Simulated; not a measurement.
# SiC (P6_3mc): Hf_Si, q = −1, part 2 of 2

One charge state (−1) of a substitutional impurity in SiC (P6_3mc), run in a cell of 108 host atoms with 1 Si taken out and 1 Hf put in.

Plane-wave PAW DFT, r2SCAN; relaxation and single points of a defect supercell at fixed charge in a uniform background.

So far: Set-up; Geometry, r2SCAN.

## 2. Geometry, r2SCAN (continued)

Level of this step: plane-wave PAW DFT, r2SCAN; relaxation of all atoms of a defect supercell at fixed charge in a uniform background; PAW set soft_1.

The steps of the relaxation:

```
step  energy less that of the first step (eV)  largest force component (eV/Å)
   1                                   0.0000                          7.8138
   2                                  -4.8404                          1.4683
   3                                  -5.5346                          1.4839
   4                                  -5.7571                          0.2654
   5                                  -5.7555                          0.1741
   6                                  -5.7651                          0.0666
   7                                  -5.7664                          0.0111
```

Relaxation step 5 was tried and not accepted.

The atoms that moved most (Å, from the sites as typed, ahead of the random displacement, the mean shift of all atoms taken out):

```
atom      dx      dy      dz  length
C104  -0.011   0.014  -0.208   0.209
 C71  -0.163   0.096   0.082   0.206
 C59   0.000  -0.168   0.074   0.183
C107   0.139   0.082   0.073   0.177
Si62  -0.024   0.021  -0.051   0.060
Si98   0.008   0.019  -0.050   0.054
Si50  -0.007  -0.007  -0.051   0.052
Si63  -0.022   0.013   0.034   0.042
```

The largest force component ends at 0.0111 eV/Å, within the tolerance of 0.02 eV/Å. The energy fell by 5.77 eV, counted from the randomly displaced start.

Neighbours of Hf101 at the end:

```
atom  distance (Å)
 C71         2.070
C104         2.084
 C59         2.086
C107         2.087
Si65         3.086
Si77         3.091
Si53         3.098
 Si5         3.107
Si89         3.110
Si62         3.111
Si29         3.115
Si50         3.120
Si63         3.124
Si98         3.129
Si51         3.138
Si99         3.141
```

## 3. Levels and charges at this geometry

The relaxed structure is kept and the sampling changed to a 2×2×2 shifted mesh. This run also reports how far each state near the gap is spread, and the spin density at the nuclei.

The sampling is now a 2×2×2 shifted mesh.

Input file qm1_M1.point/input.yaml:

```yaml
crystal:
  checkpoint: "../qm1_M1.relax.run"
  host: checkpoint
total_charge: -1
basis:
  ecutwfc: 500
  xc_grid: 2
hamiltonian:
  xc: r2scan
  pseudopotentials: { kind: paw, paw: { folder: soft_1 } }
kpoints:
  mp_grid: { grid: [2, 2, 2], shift: [0.5, 0.5, 0.5] }
magnetization:
  spin_polarized: true
  initial_magnetization: 1
  spin_locking: { lock_magnetization: hard }
scf:
  occupations: { method: fermi_dirac, width: 0.01 }
  max_iter: 60
output:
  forces: true
  eigenvalues: true
  charged_corrections:
    epsilon: [7.09, 7.09, 7.35]
    static_epsilon: [10.43, 10.43, 10.95]
    defect_position: [0.666667, 0.666667, 0.499722]
  eigenstates: { localisation: true }
  populations: true
  efg: {}
  band_densities: [{ bands: [v1, v1] }, { bands: [c1, c1] }]
  write_density: true
  write_potential: true
  volumetric_format: npy
  elf: true
checkpoint:
  read: "../qm1_M1.relax.run"
  write: "../qm1_M1.point.run"
  compress: false
  write_wavefunctions: false
  write_every: 100000
```

On the command line:

```console
dft run input.yaml --threads 4 --pin off --max-ram 15073MiB --backend cpu --events-out ev --progress --plain --runs-dir out
```

Numbers of over 12 decimals in the logs are rounded to 6 here.

The log of the run:

```text
[...]
crystal.checkpoint: the structure is that of <dir>, a `relax` run, at its step 7: its result, under r2scan at a charge of -1 e; 108 atoms read, 0 with a starting moment; crystal.structure_sha256 for this input is
Hf: output.efg is read without spin–orbit coupling, which moves field gradients at and beside such atoms by some per cent and up to a factor of two; PAW files take it under magnetization.noncollinear and magnetization.spin_orbit
[...]
Crystal: 108 atoms, lattice volume = 1116.095 Å³
Basis set: ecut = 500 eV, 28399 PW (Γ), exchange–correlation on 144×144×240 points (8 copies of the dense FFT grid, shifted against one another)
Bands: 336, of which v1, the nominal top of the filled ones, is band 228 counted from 1 (227 counted from 0)
Symmetry: 1 space group operations
[...]
k-points: 4 of 8 (time reversal used)
[...]
Stability of the state it starts from, as read at its close in the collinear treatment: not read, because the mixer in use, unlike msr1, does not test its closes by its own steps (another_mixer); its run was given moments
Starting moments: Σ|m| = 1 μB on 108 of 108 sites; this step starts from the density that it was given
[...]
SCF iter  12: F=-63212.479924 eV  HF=-63212.479924 eV  |F-HF|=1.22e-9  |Δ(HF+E_count)|=   8.52e-9  Δρ=5.05e-7 (↑4.86e-7 ↓5.05e-7)  dr2=8.36e-9  dr2_τ=4.78e-11  dr2_m=1.90e-10  M=1.000 μB ∫|m|=1.068 μB  ethr=5.95e-12  ⟨swp⟩=7.0  Hψ=12837  notcnv=0
SCF 1 converged in 12 iterations: F = -63212.479924 eV  dr2 = 8.36e-9
[...]
this state was not tested for a lower state beside it, because the mixer in use, unlike msr1, does not test its closes by its own steps (another_mixer; see scf.mixing.algorithm and scf.lower_state_search)
SCF converged after 12 iterations
Magnetization: 1.0000 μB (228.0000 up, 227.0000 down)
Absolute magnetization: 1.0705 μB (∫|ρ↑−ρ↓|, with the PAW one-centre terms)
[...]
Per-site moments (μB) at R_I (Å): [(0.0015075, 0.776201), (0.00163354, 0.775522), (0.00319059, 0.775871), [... 105 left out ...]
Free energy (F): -63212.479924 eV
[...]
Internal energy: -63212.475077 eV  (E = F + TS)
E sigma→0 (E₀):  -63212.477501 eV
Entropy (-TS):   -0.004847 eV (-0.045 meV/atom)
Fermi energy:    12.258472 (↑ 12.283853, ↓ 10.902490) eV
[...]
--- Forces (eV/Å), atoms counted from 1 ---
  atom   1  Si     0.07058955    -0.03693157     0.04540074
  atom   2  Si    -0.05011072     0.04275965     0.01985337
  [... 2 atoms left out ...]
  atom   5  Si    -0.08004585    -0.02347635    -0.08435734
  [... 23 atoms left out ...]
  atom  29  Si     0.19544858    -0.09022146     0.08091103
  [... 23 atoms left out ...]
  atom  53  Si    -0.03990475     0.07018006    -0.07495396
  [... 5 atoms left out ...]
  atom  59  C     -0.13135574     0.07074405    -0.03161881
  [... 5 atoms left out ...]
  atom  65  Si     0.06066313     0.05401987     0.00842715
  [... 5 atoms left out ...]
  atom  71  C     -0.14628342     0.06795639    -0.10216527
  [... 17 atoms left out ...]
  atom  89  Si     0.17997986    -0.12369369     0.07810124
  [... 11 atoms left out ...]
  atom 101  Hf     0.26791987    -0.09549602     0.11021351
  [... 2 atoms left out ...]
  atom 104  C      0.06546673    -0.07887487    -0.07474754
  [... 2 atoms left out ...]
  atom 107  C     -0.10446883     0.08346866    -0.06462025
  [... 1 atom left out ...]
  max |Σ_I F_I| component: 4.60e-2 eV/Å
--- PAW observables at the nuclei: V_zz in 10²¹ V/m², potentials from the cell's mean, atoms counted from 1 ---
  [... 8 lines on atoms farther from the defect left out ...]
  atom   5  Si V_zz =    -0.827265   η = 0.9463   by run symmetry: allowed
            electrostatic potential = -1361.799485 V   contact ρ = 12850.573089 e/Å³   contact ρ_s (e/Å³): all electrons +0.010268, valence +0.010224
  [... 46 lines on atoms farther from the defect left out ...]
  atom  29  Si V_zz =    +0.797791   η = 0.5799   by run symmetry: allowed
[...]
atom  53  Si V_zz =    +0.834869   η = 0.9700   by run symmetry: allowed
[...]
atom  59  C  V_zz =    -2.048239   η = 0.0465   by run symmetry: allowed
[...]
atom  65  Si V_zz =    -0.900040   η = 0.8070   by run symmetry: allowed
[...]
atom  71  C  V_zz =    -2.211249   η = 0.0133   by run symmetry: allowed
[...]
atom  89  Si V_zz =    +0.825262   η = 0.5986   by run symmetry: allowed
[...]
atom 101  Hf V_zz =    +6.825805   η = 0.9965   by run symmetry: allowed
[...]
atom 104  C  V_zz =    -2.207844   η = 0.0167   by run symmetry: allowed
[...]
atom 107  C  V_zz =    -2.029985   η = 0.0489   by run symmetry: allowed
[...]
F Makov-Payne    = n/a  (the rows are of the electrons' constant alone; dft place-levels tells what screens the charge)
[...]
--- Band table (eV; the first three rows and the last of 8) ---
[...]
[... further k-points left out ...]
--- Löwdin populations: 108 sites ---
  site symbol       q [e]    m [muB]
     0     Si      2.9398     0.0068
     1     Si      2.9457     0.0073
  [... 2 atoms left out ...]
     4     Si      2.9543     0.0125
  [... 23 atoms left out ...]
    28     Si      2.9561     0.0168
  [... 23 atoms left out ...]
    52     Si      2.9547     0.0125
  [... 5 atoms left out ...]
    58      C      4.9904    -0.0000
  [... 5 atoms left out ...]
    64     Si      2.9574     0.0148
  [... 5 atoms left out ...]
    70      C      4.9885     0.0021
  [... 17 atoms left out ...]
    88     Si      2.9555     0.0171
  [... 11 atoms left out ...]
   100     Hf     24.9585     0.0715
  [... 2 atoms left out ...]
   103      C      4.9956     0.0023
  [... 2 atoms left out ...]
   106      C      4.9890    -0.0003
  [... 1 atom left out ...]
  spilling = 0.009982 (of n_electrons = 455.000000)
--- Band densities, each state counted as filled ---
  window                                       electrons  max residual (eV)  cut levels
  bands: [v1, v1]                    1.000000 + 1.000000             2.2e-4           0
  bands: [c1, c1]                    1.000000 + 1.000000             1.6e-4           0
```

Wall time 12 min (4 threads of Arm Neoverse V1, shared host); peak memory 9.4 GiB; 45 min of CPU time.

Under r2SCAN at a 2×2×2 shifted mesh the largest force component on this structure is 0.27 eV/Å, so it isn't at rest in these settings.

States next to the filling edge at the first k-point, on the run's own zero (eigenstates.tsv). The participation number counts the atoms that a state is spread over, of 108; bands count from 0.

```
spin  band  energy (eV)  occupation  participation  largest share on  share
down   221        9.048        1.00           74.2                C8   0.03
down   222        9.121        1.00           72.3               C71   0.03
down   223        9.207        1.00           72.6               C93   0.03
down   224        9.260        1.00           45.0              C107   0.08
down   225        9.370        1.00           22.2               C59   0.13
down   226        9.416        1.00           33.8               C71   0.10
down   227       12.345        0.00           78.8             Hf101   0.05
down   228       12.422        0.00           91.7             Hf101   0.03
down   229       12.667        0.00           81.5             Hf101   0.05
down   230       12.724        0.00           80.9             Hf101   0.05
down   231       12.936        0.00           87.2             Hf101   0.05
  up   222        9.113        1.00           72.2               C71   0.03
  up   223        9.199        1.00           72.6               C93   0.03
  up   224        9.251        1.00           44.8              C107   0.08
  up   225        9.359        1.00           21.3               C59   0.13
  up   226        9.406        1.00           37.4               C71   0.09
  up   227       12.270        0.81           72.3             Hf101   0.06
  up   228       12.382        0.00           91.5             Hf101   0.04
  up   229       12.616        0.00           80.5             Hf101   0.04
  up   230       12.672        0.00           78.4             Hf101   0.06
  up   231       12.893        0.00           87.9             Hf101   0.05
  up   232       13.271        0.00           23.4             Hf101   0.18
```

Löwdin populations of the atoms near the centre, and their excess over far atoms of the same element, which can also hold differences between inequivalent host sites (the log counts sites from 0):

| atom | distance from the centre (Å) | electrons | excess |
| --- | --- | --- | --- |
| Hf101 | 0.03 | 24.958 | - |
| C107 | 2.06 | 4.989 | 0.005 |
| C59 | 2.07 | 4.990 | 0.007 |
| C71 | 2.08 | 4.989 | 0.005 |
| C104 | 2.11 | 4.996 | 0.012 |
| Si89 | 3.09 | 2.955 | 0.006 |
| Si29 | 3.09 | 2.956 | 0.006 |
| Si53 | 3.10 | 2.955 | 0.005 |

The atoms' spheres hold 0.19 of the 1 μB, none over 0.02 μB.

Isotropic hyperfine couplings from the contact spin densities (Fermi contact term with core polarisation, no dipolar part), the largest:

```csv
atom,isotope,distance from the centre (Å),contact spin density (e/Å³),A (MHz)
C47,13C,4.74,0.165,27.5
C35,13C,4.74,0.163,27.1
C33,13C,4.78,0.158,26.3
C45,13C,4.78,0.156,26.0
C95,13C,3.61,0.140,23.3
C23,13C,3.60,0.113,18.9
C83,13C,3.60,0.107,17.9
C57,13C,3.62,0.0987,16.4
C93,13C,3.62,0.0982,16.4
C105,13C,3.62,0.0946,15.8
```

Spin density in the ac plane at fractional y = 0.667, through the centre, with atoms of Si and C and Hf within 0.45 Å of it.

Ten even steps from '0' (-0.20 × 1e-2 e/Å³) to '9' (1.64 × 1e-2 e/Å³), each cell a mean:
```
11111111111111111111111111
11111111111111111111111111
11111111111111111111111111
11111111221111111221111111
11112211111111111111111111
11112211111111111111111111
11111111111111111111011111
12210122222111122332111222
22211233332211246766421222
22111122332111247886411122
22111111221111124664211112
11111111112222233123222211
11111111112332226932233321
11111111111122223421221111
11111111111111110001111111
11111111111111110001111111
11111111111111111111222111
11111111111111111111111111
11111111111111111111111111
11111111111111111112111111
22111122222111122222211122
21111112222111112222111111
11110111211111111211111111
11111111111111111111111111
```
Columns run along a (9.2 Å), rows up along c (15.1 Å). Atoms in or near the plane, at fractional coordinates: Si at (0.00, 0.50), Si at (0.00, 0.00), C at (0.00, 0.87), C at (0.00, 0.37), Si at (0.33, 0.50), Si at (0.33, 0.00), C at (0.33, 0.87), C at (0.33, 0.37), Hf at (0.66, 0.50), Si at (0.67, 0.00), C at (0.67, 0.87), C at (0.67, 0.36).

ELF of down spins in the ac plane at fractional y = 0.667, through the centre, with atoms of Si and C and Hf within 0.45 Å of it. It is the smooth field of the valence electrons, not physical close to the nuclei.

Values, 13 rows by 16 columns, each cell a mean:
```
0.65 0.48 0.24 0.29 0.53 0.66 0.54 0.31 0.24 0.46 0.64 0.60 0.40 0.22 0.38 0.59
0.44 0.76 0.41 0.54 0.72 0.39 0.71 0.57 0.40 0.74 0.47 0.58 0.70 0.34 0.67 0.61
0.38 0.42 0.36 0.38 0.41 0.38 0.41 0.39 0.36 0.41 0.39 0.40 0.41 0.34 0.40 0.40
0.05 0.37 0.74 0.68 0.23 0.04 0.23 0.67 0.75 0.39 0.06 0.11 0.53 0.77 0.56 0.11
0.07 0.33 0.59 0.54 0.22 0.06 0.21 0.52 0.58 0.34 0.07 0.12 0.44 0.60 0.45 0.12
0.20 0.45 0.53 0.53 0.38 0.19 0.37 0.51 0.49 0.23 0.32 0.25 0.31 0.54 0.49 0.30
0.36 0.53 0.54 0.58 0.44 0.36 0.43 0.55 0.30 0.49 0.82 0.76 0.29 0.43 0.56 0.37
0.70 0.62 0.21 0.34 0.70 0.69 0.70 0.34 0.19 0.45 0.57 0.55 0.37 0.16 0.49 0.73
0.50 0.73 0.43 0.57 0.70 0.46 0.70 0.56 0.44 0.75 0.49 0.61 0.70 0.37 0.68 0.61
0.09 0.22 0.49 0.42 0.16 0.09 0.16 0.41 0.46 0.25 0.20 0.19 0.31 0.49 0.33 0.12
0.08 0.48 0.84 0.77 0.31 0.06 0.31 0.77 0.83 0.49 0.09 0.16 0.65 0.86 0.66 0.17
0.09 0.24 0.40 0.36 0.17 0.08 0.17 0.36 0.40 0.24 0.09 0.12 0.30 0.41 0.31 0.12
0.31 0.64 0.67 0.70 0.53 0.28 0.52 0.69 0.67 0.65 0.31 0.40 0.70 0.66 0.71 0.40
```
Columns run along a (9.2 Å), rows up along c (15.1 Å). Atoms in or near the plane, at fractional coordinates: Si at (0.00, 0.50), Si at (0.00, 0.00), C at (0.00, 0.87), C at (0.00, 0.37), Si at (0.33, 0.50), Si at (0.33, 0.00), C at (0.33, 0.87), C at (0.33, 0.37), Hf at (0.66, 0.50), Si at (0.67, 0.00), C at (0.67, 0.87), C at (0.67, 0.36).

ELF in the ac plane at fractional y = 0.667, through the centre, with atoms of Si and C and Hf within 0.45 Å of it. It is the smooth field of the valence electrons, not physical close to the nuclei.

Ten even steps from '_' (0.03) to '@' (0.90), each cell a mean:
```
++======----==--====--==----======++======----==--==
@@@@**::__..++%%@@@@%%==..__::**@@@@@@##--____--##@@
--**%%++::==####----####==::++%%**--++%%##----**%%++
==##@@##==**%%%%++++%%%%**==##@@##==**@@%%==++%%@@**
==++==--::--==++====++==--::--==++==++++==----====++
____..==++==::________::==++--..________--++++--____
__..==##%%%%++..____..++%%@@##==______::**%%%%**::__
__::++@@@@@@##::____--##@@@@%%++..__..==%%@@@@%%==__
____::==++++--..____..--==++==::..____::==++++--..__
__..::--==--::..____..::--==--..______..--==----::..
::==**********==::::++******==..==++==..--******++--
----##%%##%%%%==--::++####++::++%%@@%%++::++##%%**--
++--====----========--==--....++%%%%%%++....--======
@@@@**::__..++%%@@@@%%==..__..::==++==--..__..==##@@
--**##++::==####--==####==::++%%##**##%%**::--####==
==##@@##==**@@%%++++%%%%++==##%%**::++%%%%==++%%%%**
==++==--::--==++==++++==--::==**######**++----==++++
____..==++==::________::====--..........::====::..__
__..==##%%%%++..____..++%%%%##--______::**%%%%**::__
__..**@@@@@@**::____--##@@@@@@++..__..==%%@@@@%%==..
____::==++++--..____..--++++==::______::==++++==::__
__..::--==--::..____..::--==--::..__....--====--..__
::==**********++::::++**********==::--**********++--
--==##%%##%%%%==----++%%%%##%%##------**%%####%%**--
```
Columns run along a (9.2 Å), rows up along c (15.1 Å). Atoms in or near the plane, at fractional coordinates: Si at (0.00, 0.50), Si at (0.00, 0.00), C at (0.00, 0.87), C at (0.00, 0.37), Si at (0.33, 0.50), Si at (0.33, 0.00), C at (0.33, 0.87), C at (0.33, 0.37), Hf at (0.66, 0.50), Si at (0.67, 0.00), C at (0.67, 0.87), C at (0.67, 0.36).

From the caveats of place-levels on the r2SCAN run of this state at a 2×2×2 shifted mesh, each cut to its opening words:

- charge −1 (1 μB): it parts from the run at its places by a charge that spreads by about 2.8 Å along one vector (1.4 Å or more is wide), by its potential at epsilon [7.09, 7.09, [...]
- charge −1 (1 μB): a band-filling correction moves a carrier to the host's band edge, which changes its energy by -0.273 eV
- charge −1 (1 μB): its alignment with the host at atomic sites is doubtful: the mean over the far sites moves by -0.0549 eV from their farther parts to their nearer, more than [...]
- charge −1 (1 μB): the host's ions (past the first shell or, of a walk that freed a part, those that it held) aren't shown at rest: they stand up to 0.057 Å off their sites, 1.56 [...]
- charge −1 (1 μB): its sublattices stand up to 0.0132 Å off the host's, which by the two runs' forces adds about +0.01 eV to its energy against the host's, and moves the band [...]
- charge −1 (1 μB): its moments are held at its close (magnetization.spin_locking), by a field of 0.021 eV a Bohr magneton, and its energy and levels are of the state that this [...]
- charge −1 (1 μB): flagged: stability check not made

## 4. What came out

```json
{"charge": "−1", "total moment": "1.00 μB, locked in the input", "energy gained in the first finished relaxation of this state as set up": "5.77 eV, from the randomly displaced start", "largest displacement from the ideal sites": "0.21 Å", "neighbours of Hf101": "C 2.07, C 2.08, C 2.09, C 2.09, Si 3.09, Si 3.09, Si 3.10, Si 3.11, Si 3.11, Si 3.11, Si 3.11, Si 3.12, Si 3.12, Si 3.13 Å", "move of Hf101 off its site": "0.04 Å", "states at the filling edge": "filled in part"}
```

**Reading.** At charge −1 the cell relaxes by 5.77 eV from its start (a figure that depends in part on that start) in its first finished relaxation; after the last one (r2SCAN) atoms stand up to 0.21 Å from the ideal sites. place-levels (r2SCAN) holds charge −1 at 1 μB, and puts (0/−1) at 2.41 eV (with band filling) above the valence top, with a gap of 2.37 eV. The energy fell by 5.766 eV from the randomly displaced start; against the sites as typed, C104 ends farthest off, by 0.21 Å, once the mean shift is taken out. Against a neutral run at the same places, place-levels reads the difference in charge as wide (2.78 Å where it is widest against the cell, wide from 1.39 Å); the carrier so read can be that of either run. Under r2SCAN at a 2×2×2 shifted mesh, some levels at the filling edge are filled in part, under a smearing of 0.01 eV. Under r2SCAN at a 2×2×2 shifted mesh, the place-levels run that reads this state adds a band-filling term of -0.27 eV, which it does where it finds carriers beyond a band edge of the host. Under r2SCAN the spin or a carrier reads as spread out; as far as it is, those hyperfine couplings shrink as the cell grows and aren't those of a centre alone. Limits: r2SCAN makes the gap too small and tends to spread out bound carriers; spin–orbit coupling, which can matter with heavy atoms, is left out; force components of up to 0.27 eV/Å remain in a run at the final settings.

[Logs are printed without paths, hosts, clocks, repeated set-up lines and the standing remarks that a program may print on its own settings, such as how far it seeks lower states.]

[Hosts, paths, dates, database ids (printed as entryN), source tags and the programs' standing remarks are cut or masked in the printed files.]

[A defect's name tells the site on which it was built; relaxed atoms can leave that site.]

[For some hosts the program warned that the k-mesh of the response run may be too coarse for force constants and the static dielectric constant; such warnings are not shown here.]
